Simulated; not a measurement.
## YAs (Fm-3m): vibrational entropy S against temperature, fitted and tested on a withheld row

The database entry behind the starting cell differs from later determinations by our own check (about 0.4 % long), so it need not match the best structure at ambient conditions.

System: YAs (Fm-3m), 1 Y and 1 As in the cell. Cell as run: a = 4.065, b = 4.065, c = 4.065 Å, angles 60.0, 60.0, 60.0°, 2 atoms. From the study “Lattice dynamics of YAs (Fm-3m)”.

Method: DFT PBEsol, scalar-relativistic, plane waves, PAW; PAW set soft_1. Settings shared by all rows: cutoff 420 eV, 12×12×12 k-mesh, 4×4×4 q-mesh, Methfessel-Paxton occupations, smearing width 0.2 eV, PAW set soft 1. These are harmonic frequencies at zero temperature: anharmonic shifts, linewidths and thermal expansion are left out.

Harmonic thermodynamic functions per atom, from the density of states. Interpolated from a 4×4×4 q mesh.

Results; the value marked ? is withheld:

| temperature (K) | vibrational entropy S (J/mol-atom/K) |
| --- | --- |
| 0 | 0.00 |
| 50 | 2.72 |
| 100 | 10.93 |
| 200 | 24.77 |
| 300 | 34.16 |
| 400 | 41.07 |
| 500 | 46.51 |
| 600 | 51.00 |
| 700 | 54.80 |
| 800 | 58.10 |
| 900 | 61.02 |
| 1000 | ? |

What vibrational entropy S should the row at temperature = 1000 K hold? Fit a suitable law to the other rows.

**Law.** At high temperature the harmonic entropy is S = 3R [ln(T/θ₀) + 1] + b/T², with kθ₀ the geometric mean of ħω, so S − 3R ln T is a straight line in 1/T² (3R = 24.943 J/(mol K), T in K). Only rows from 300 K up are used. In symbols, S − 3R ln T = c0 + c1 (10⁴/T²), with vibrational entropy S in J/mol-atom/K.

**Fit.** Least squares on 7 rows: the means are 0.0413953 for 10⁴/T² and -108.493 for S − 3R ln T; the sums about the means are Sxx = 0.00744136 and Sxy = 0.0407503. So c1 = Sxy/Sxx = 5.4762 and c0 = -108.493 − c1 × 0.0413953 = -108.72.

| temperature (K) | 10⁴/T² | S − 3R ln T | computed | fit | computed − fit |
| --- | --- | --- | --- | --- | --- |
| 300 | 0.11111 | -108.1117 | 34.16 | 34.160 | 0.000 |
| 400 | 0.0625 | -108.3775 | 41.07 | 41.070 | 0.000 |
| 500 | 0.04 | -108.5035 | 46.51 | 46.513 | -0.003 |
| 600 | 0.027778 | -108.5612 | 51.00 | 50.993 | 0.007 |
| 700 | 0.020408 | -108.6062 | 54.80 | 54.798 | 0.002 |
| 800 | 0.015625 | -108.6369 | 58.10 | 58.103 | -0.003 |
| 900 | 0.012346 | -108.6549 | 61.02 | 61.022 | -0.002 |

The intercept is 3R (1 − ln θ₀), so θ₀ = exp(1 − c0/3R) = 212 K, or 148 cm⁻¹.

**Prediction.** At temperature = 1000 K, 10⁴/T² = 0.01, the fit gives S − 3R ln T = -108.6652, so the law predicts 63.638 J/mol-atom/K. The computed value is 63.64 J/mol-atom/K, within one unit of its last digit of the prediction. The row lies beyond the fitted rows, so this is an extrapolation.

The run (DFPT phonons, PBEsol, YAs, 2 atoms, k-mesh 12×12×12, cutoff 420 eV, q-mesh 4×4×4) took 4.3 min on 4 threads of Arm Neoverse V2, shared host.

[Hosts, paths, dates, database ids (printed as entryN), source tags and the programs' standing remarks are cut or masked in the printed files.]
